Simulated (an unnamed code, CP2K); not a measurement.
**Aqueous K+ and acetate, 3.5 mol of salt per kg of water at 400 K (165 atoms) in other programs, against a plane-wave reference**

Wanted: errors of other methods on aqueous K+ and acetate, 3.5 mol of salt per kg of water at 400 K (165 atoms). A plane-wave run serves as the reference.

Method: Kohn-Sham DFT, PBE, PAW, plane waves, in the unnamed code.

### Step 1. Set-up

The cell holds 165 atoms: 6 C, 53 O, 103 H and 3 K. Cell: a = 11.839 Å, b = 11.839 Å, c = 11.839 Å, α = 90.0°, β = 90.0°, γ = 90.0°. 47 H2O, 3 K+, 3 acetate placed at random, at 1.14 g/cm³; overlaps pushed apart, then 10 ps at 420 K with Joung-Cheatham ions (J. Phys. Chem. B 112, 9020 (2008)); MMFF94 bonds, angles, torsions, charges and radii (Halgren, J. Comput. Chem. 17, 490 (1996)) in harmonic and 12-6 forms; SPC/E water (Berendsen, Grigera and Straatsma, J. Phys. Chem. 91, 6269 (1987)). Snapshot after 20 ps at 400 K and fixed volume. Then every atom was moved at random, 0.02 Å r.m.s. a Cartesian component (hydrogen 0.6 of that).

### Step 2. The reference run

The PAW files are the set soft_2.

File input.yaml:

```yaml
crystal:
  lattice:
    - [11.83876, 0.0, 0.0]
    - [0.0, 11.83876, 0.0]
    - [0.0, 0.0, 11.83876]
  atoms:
    - { symbol: C, position: [0.15745, 0.52797, 0.20588] }
    - { symbol: C, position: [0.03764, 0.56357, 0.24949] }
    - { symbol: O, position: [0.98687, 0.4828, 0.30207] }
    - { symbol: O, position: [0.01198, 0.66489, 0.2389] }
    [... 155 atom lines left out ...]
    - { symbol: O, position: [0.31392, 0.78605, 0.25125] }
    - { symbol: H, position: [0.37307, 0.72872, 0.22768] }
    - { symbol: H, position: [0.25873, 0.75001, 0.30426] }
    - { symbol: K, position: [0.77292, 0.47525, 0.38089] }
    - { symbol: K, position: [0.18013, 0.90654, 0.8199] }
    - { symbol: K, position: [0.18343, 0.16849, 0.71784] }
kpoints:
  mp_grid: { grid: [1, 1, 1] }
hamiltonian:
  xc: pbe
scf:
  occupations: { method: fermi_dirac, width: 0.05 }
output:
  forces: true
  eigenvalues: true
  populations: true
  stress: true
```

Started as:

```sh
$ dft run input.yaml --threads 4 --pin off --max-ram 8192MiB --backend cpu --events-out ev --progress --plain --runs-dir out
```

The program printed:

```text
[...]
Pseudopotentials: kind: paw
Pseudopotential: C, paw, valence charge 4, recommended cutoff 420 eV (normal), C.paw
Pseudopotential: O, paw, valence charge 6, recommended cutoff 420 eV (normal), O.paw
Pseudopotential: H, paw, valence charge 1, recommended cutoff 420 eV (normal), H.paw
Pseudopotential: K, paw, valence charge 9, recommended cutoff 420 eV (normal), K.paw
[... 5 lines on functional and potentials left out ...]
Crystal: 165 atoms, lattice volume = 1659.276 Å³
Basis set: ecut = 420 eV, 32423 PW (Γ), exchange–correlation on 160×160×160 points (8 copies of the dense FFT grid, shifted against one another)
Bands: 401, of which v1, the nominal top of the filled ones, is band 236 counted from 1 (235 counted from 0)
Symmetry: 1 space group operations
Space group: P1 (ITA 1), of the structure as read, at distance tolerance 1.2e-4 Å
k-points: 1
[... 9 lines on functional and potentials left out ...]
Initial density: superposition of atomic densities (neutral atoms: chi_scale 0, normalization atom), corrected by the library's trained network
Initial wavefunctions: pseudopotential atomic-orbital guess
[...]
SCF iter   1: F=—  HF=-37846.709546 eV  |F-HF|=—  |Δ(HF+E_count)|=         —  Δρ=3.20e-3  dr2=2.05e-1  ethr=1.77e-3  ⟨swp⟩=6.0  Hψ=1868  notcnv=0  defer=76
preconditioner: auto → Resta (q_TF=auto, 2.213 Å⁻¹)  ε∞=2.3  [insulator: Δε(μ)=3.729 eV  Ē_g=17.418 eV  σ=0.050 eV  W_gap=1.00  n_scr=304 (ndim 8)  ℏωp=19.7 eV  f_vac=0.244  D(μ)=0.00/eV (n_scr^D=0)  ε∞_Penn≈2.3]
[...]
SCF iter   8: F=—  HF=-37846.592647 eV  |F-HF|=—  |Δ(HF+E_count)|=   7.70e-7  Δρ=6.32e-6  dr2=6.64e-7  ethr=1.10e-9  ⟨swp⟩=3.0  Hψ=475  notcnv=0  defer=157
SCF iter   9: F=-37846.592647 eV  HF=-37846.592647 eV  |F-HF|=2.93e-8  |Δ(HF+E_count)|=   2.89e-7  Δρ=2.09e-6  dr2=7.33e-8  ethr=2.12e-11  ⟨swp⟩=13.0  Hψ=2725  notcnv=0
SCF 1 converged in 9 iterations: F = -37846.592647 eV  dr2 = 7.33e-8
[...]
SCF converged after 9 iterations
Free energy (F): -37846.592647 eV
Harris-Foulkes:  -37846.592647 eV  (|F-HF|=2.93e-8)
Internal energy: -37846.592647 eV  (E = F + TS)
E sigma→0 (E₀):  -37846.592647 eV
Fermi energy:    0.567166 eV
--- Per-component energies (eV) ---
[...]
Σ components = -37846.592647   (vs F -37846.592647, Δ=0.00e0)
--- Forces (eV/Å), atoms counted from 1 ---
  atom   1  C     -2.03087261     0.03276408    -0.99739295
  atom   2  C      3.17999186    -4.10880142     1.20892604
  atom   3  O     -0.64368040     3.54759321    -0.26461104
  atom   4  O     -1.22448531     0.77687738     0.66314821
[...]
atom 165  K      0.18644838     0.88646465    -0.38700836
  max |Σ_I F_I| component: 1.28e-4 eV/Å
--- Stress (GPa, compression-positive) ---
       -1.030904       0.514434      -0.050342
        0.514433      -0.601494      -0.160677
       -0.050341      -0.160677      -0.314600
  P = ⅓ Tr σ = -0.6490 GPa (-6.490 kbar)
--- Band table (eV) ---
  k-point 0: bands = ["-29.5447", "-28.7461", "-28.5227", "-23.1806", [... 385 levels ...], "11.2590", "11.2936", "11.3113", "11.3286", "11.3621", "11.4182", "11.4514", "11.5219", "11.5460", "11.6055", "11.6339", "11.6637"]
--- Löwdin populations: 165 sites ---
  site symbol       q [e]
     0      C      4.5029
     1      C      3.4175
     2      O      6.4516
[...]
164      K      8.1544
  spilling = 0.010703 (of n_electrons = 472.000000)
```

Elapsed: 21 s, on 4 threads of Arm Neoverse V2, shared host; peak memory 2.2 GiB.

The run gave:

| Quantity | Value |
| --- | --- |
| free energy | -37846.5926 eV |
| free energy per atom | -229.3733 eV/atom |
| SCF cycles | 9 |
| pressure | -0.649 GPa |
| r.m.s. force component | 0.9415 eV/Å |
| longest force | 5.334 eV/Å |
| Fermi energy | 0.5672 eV |
| gap (highest filled to lowest empty level) | 3.785 eV |
| spilling of the projection | 0.0107 |

Length of the force by element:

```
element  coordination  atoms  mean length of the force (eV/Å)  spread  least   most
      C           all      6                             3.77    1.26   2.17   5.33
      H           all    103                             1.19   0.627  0.271   3.58
      K           all      3                            0.811   0.125  0.702  0.985
      O           all     53                             1.51   0.812  0.454   4.64
```

Löwdin charges by element (they lack the spilled electrons, 0.031 e an atom on average):

```
element  coordination  atoms  mean charge (e)  spread   least    most
      C           all      6           0.0395   0.550  -0.536   0.604
      H           all    103            0.369  0.0515   0.172   0.416
      K           all      3            0.849  0.0036   0.846   0.854
      O           all     53           -0.675   0.074  -0.775  -0.452
```

The levels nearest the highest filled one (over half full), pooled over k-points and spins:

```
level less the highest filled one (eV)  occupation
                                -0.367           2
                                -0.307           2
                                -0.297           2
                                -0.240           2
                                -0.101           2
                                     0           2
                                  3.78           0
                                  4.19           0
                                  4.66           0
                                  4.90           0
                                  4.95           0
                                  5.06           0
```

The run ends at a pressure of -0.65 GPa, with forces up to 5.3 eV/Å.

### Step 3. Local order

Density 1.14 g/cm³, 10.06 Å³ an atom.

Pair distribution functions g(r), in bins of 0.2 Å:

```
r (Å)  total   H-H   H-O   H-C   H-K   O-O   O-C
 0.90   2.35  0.00  5.85  0.00  0.00  0.00  0.00
 1.10   2.58  0.00  5.50  8.09  0.00  0.00  0.00
 1.30   0.18  0.00  0.00  0.00  0.00  0.00  7.85
 1.50   0.24  0.15  0.31  0.00  0.00  0.00  0.00
 1.70   1.47  2.43  1.30  0.00  0.00  0.00  0.00
 1.90   0.46  0.45  0.69  0.29  0.00  0.00  0.00
 2.10   0.55  0.90  0.36  1.20  0.00  0.00  0.00
 2.30   0.68  1.09  0.29  1.43  0.00  0.36  1.50
 2.50   0.69  1.05  0.37  0.85  0.00  0.58  0.69
 2.70   1.08  1.01  0.88  0.59  1.21  2.27  0.00
 2.90   1.00  1.02  0.96  0.51  1.52  1.35  0.00
 3.10   1.01  0.74  1.25  0.44  0.65  1.38  0.43
 3.30   1.12  0.90  1.33  0.78  1.38  1.12  1.34
 3.50   1.18  1.01  1.29  1.57  2.09  0.92  2.16
 3.70   1.06  1.08  1.12  1.10  0.79  0.92  0.91
 3.90   0.97  1.09  0.91  0.84  0.97  0.81  0.53
 4.10   1.14  1.16  1.08  1.41  1.15  1.12  1.85
 4.30   0.97  1.07  0.86  0.92  0.70  1.10  1.34
 4.50   0.98  0.97  0.96  1.11  0.97  1.06  0.93
 4.70   0.97  1.02  0.99  0.77  0.38  1.00  0.84
 4.90   1.03  0.98  1.11  0.89  0.97  0.91  1.29
 5.10   0.99  1.03  0.97  0.95  1.21  0.85  0.88
 5.30   1.03  1.03  0.99  1.36  1.83  1.00  0.53
 5.50   0.96  0.90  0.99  1.06  0.98  1.17  0.55
 5.70   0.99  0.95  1.03  0.89  1.11  1.05  0.89
```

### Step 4. The other programs

The programs:
- CP2K 2026.2: Gaussian basis with GTH pseudopotentials and a plane-wave density; labels give functional, basis (MOLOPT sets; SR short-range, UZH the newer set with its own potentials), grid cutoff/relative cutoff and solver (OT: orbital transformation; TRS4, TC2, SIGN: linear-scaling purification with its sparsity filter), or its built-in tight binding.

All use the same cell and atoms; the electronic-structure runs use the same k-mesh, and an electronic temperature of 580 K (0.05 eV) where levels are smeared.

Differences are against the plane-wave reference, forces as r.m.s. over components; share is that over the reference's r.m.s. force, slope the least-squares factor from reference forces to these. Total energies of different programs have different zeros and aren't compared.

```
                                                                     run  Δ force, r.m.s. (meV/Å)  share (%)  slope  Δ pressure (GPa)  Δ gap (eV)  cores  CPU time  memory (GiB)
                                                               reference                        -          -      -                 -           -      4      79 s           2.2
                                          CP2K GFN1-xTB, diagonalisation                      381       40.5  0.998             -3.80           -      -         -             -
           CP2K PBE, DZVP-MOLOPT-SR, 300/50 Ry, diagonalisation (coarse)                      124       13.1  1.031             0.330        0.34      -         -             -
                            CP2K PBE, DZVP-MOLOPT-SR, 600/50 Ry, OT DIIS                     71.3       7.58  1.021             0.210       0.339      -         -             -
                    CP2K PBE, DZVP-MOLOPT-SR, 600/50 Ry, diagonalisation                     71.3       7.58  1.021             0.210       0.339      -         -             -
                    CP2K PBE, DZVP-MOLOPT-SR, 600/70 Ry, diagonalisation                     71.3       7.58  1.021             0.210       0.339      -         -             -
CP2K PBE, SZV-MOLOPT-SR, 600/50 Ry, TC2 filter 1e-03, SCF 1e-04 (coarse)                     1844        196  0.698              10.0           -      -         -             -
CP2K PBE, SZV-MOLOPT-SR, 600/50 Ry, TC2 filter 1e-06, SCF 1e-06 (coarse)                     1814        193  0.615              9.80           -      -         -             -
            CP2K PBE, SZV-MOLOPT-SR, 600/50 Ry, diagonalisation (coarse)                     1821        193  0.635              9.84      -0.788      -         -             -
```

Rows marked coarse were listed beforehand as settings not expected to be converged; some can still land near the reference.

CPU time is summed over cores on a shared host, where runs went side by side, so it is rough.

Mean charges by element (e), by run and scheme:

```
                                                 run     scheme      C      O      H      K
                                           reference     Löwdin  +0.04  -0.67  +0.37  +0.85
                      CP2K GFN1-xTB, diagonalisation   Mulliken  +0.22  -0.71  +0.33  +0.75
        CP2K PBE, DZVP-MOLOPT-SR, 600/50 Ry, OT DIIS   Mulliken  +0.01  -0.32  +0.14  +0.79
        CP2K PBE, DZVP-MOLOPT-SR, 600/50 Ry, OT DIIS  Hirshfeld  +0.03  -0.24  +0.11  +0.34
CP2K PBE, DZVP-MOLOPT-SR, 600/50 Ry, diagonalisation   Mulliken  +0.01  -0.32  +0.14  +0.79
CP2K PBE, DZVP-MOLOPT-SR, 600/50 Ry, diagonalisation  Hirshfeld  +0.03  -0.24  +0.11  +0.34
CP2K PBE, DZVP-MOLOPT-SR, 600/70 Ry, diagonalisation   Mulliken  +0.01  -0.32  +0.14  +0.79
CP2K PBE, DZVP-MOLOPT-SR, 600/70 Ry, diagonalisation  Hirshfeld  +0.03  -0.24  +0.11  +0.34
```

The reference's Löwdin charges lack the electrons that the projection spills, 0.031 e an atom on average.

Within one program, basis, potentials and functional, energies share a zero. Each run against its twin at the usual cutoff or grid and solver:

```
                                                            run                                        twin  Δ energy (meV/atom)  Δ force, r.m.s. (meV/Å)
           CP2K PBE, DZVP-MOLOPT-SR, 300/50 Ry, diagonalisation  DZVP-MOLOPT-SR, 600/50 Ry, diagonalisation                -2.94                      100
                   CP2K PBE, DZVP-MOLOPT-SR, 600/50 Ry, OT DIIS  DZVP-MOLOPT-SR, 600/50 Ry, diagonalisation                    0                     0.07
           CP2K PBE, DZVP-MOLOPT-SR, 600/70 Ry, diagonalisation  DZVP-MOLOPT-SR, 600/50 Ry, diagonalisation                    0                        0
CP2K PBE, SZV-MOLOPT-SR, 600/50 Ry, TC2 filter 1e-03, SCF 1e-04   SZV-MOLOPT-SR, 600/50 Ry, diagonalisation                 2.38                      221
CP2K PBE, SZV-MOLOPT-SR, 600/50 Ry, TC2 filter 1e-06, SCF 1e-06   SZV-MOLOPT-SR, 600/50 Ry, diagonalisation                0.147                     77.8
```

### Step 5. Results

| Quantity | Value |
| --- | --- |
| reference r.m.s. force component | 0.942 eV/Å |
| nearest in forces | a tie at 7.6 % of 3 runs: CP2K PBE, DZVP-MOLOPT-SR, 600/50 Ry, OT DIIS; CP2K PBE, DZVP-MOLOPT-SR, 600/50 Ry, diagonalisation; CP2K PBE, DZVP-MOLOPT-SR, 600/70 Ry, diagonalisation |
| farthest in forces | CP2K PBE, SZV-MOLOPT-SR, 600/50 Ry, TC2 filter 1e-03, SCF 1e-04 (coarse), 196 % |

**Reading.** The PBE runs in local orbitals, coarse settings apart, differ by 7.6 % in each run; basis, grid and potentials can all enter. Tight binding differs by 41 % (CP2K GFN1-xTB, diagonalisation); it is another model, with fitted parameters of its own, and the xTB methods hold dispersion. CP2K GFN1-xTB, diagonalisation needed 112 SCF steps. Runs with settings chosen to be coarse differ by 13 % (CP2K PBE, DZVP-MOLOPT-SR, 300/50 Ry, diagonalisation) to 196 % (CP2K PBE, SZV-MOLOPT-SR, 600/50 Ry, TC2 filter 1e-03, SCF 1e-04), their programs' other errors included. CP2K GFN1-xTB, diagonalisation: its pressure misses by -3.8 GPa. At the same functional, gaps differ from the reference's 3.78 eV by between -0.79 and +0.34 eV. In pressure, CP2K PBE, SZV-MOLOPT-SR, 600/50 Ry, TC2 filter 1e-03, SCF 1e-04 misses by +10.0 GPa, at the same functional. Charges hang on model, scheme and program or settings: among these rows the mean for K runs from +0.34 to +0.85 e. With TC2, tightening the sparsity filter from 1e-03 to 1e-06, and the SCF threshold with it, takes the force difference from the cubic solver from 221 to 78 meV/Å. In the reference: filled and empty levels are parted by 3.78 eV (at Γ alone); a semilocal functional tends to put such gaps too low. In a disordered cell it changes from sample to sample and from frame to frame. In the reference: mean Löwdin charges: C +0.04, H +0.37, K +0.85, O -0.67 e (they miss 1.1 % of the electrons, so they add up to more than the cell's charge). Periodic xTB results under one method name differ between programs and library versions. The network of contacts between molecules at the start is that of the classical potential that made the cell, and needn't be the one that DFT or experiment would give. The reference's PBE has no dispersion term, which matters for the binding between molecules or layers. The electronic-structure runs sample only Γ, in a cell whose shortest periodic width is 12 Å.

[Also dropped from logs without a mark: logging warnings of Python, and SIESTA's first energy breakdown and zero terms.]

[Logs are printed without paths, hosts, clocks, repeated set-up lines and the standing remarks that a program may print on its own settings, such as how far it seeks lower states.]

[Hosts, paths, dates, database ids (printed as entryN), source tags and the programs' standing remarks are cut or masked in the printed files.]

[The MMFF94 radii named for the starting cell were scaled by 0.96; in molecules described by MMFF94, hydrogen bound to N, O or S took a small fixed 12-6 site in their place.]
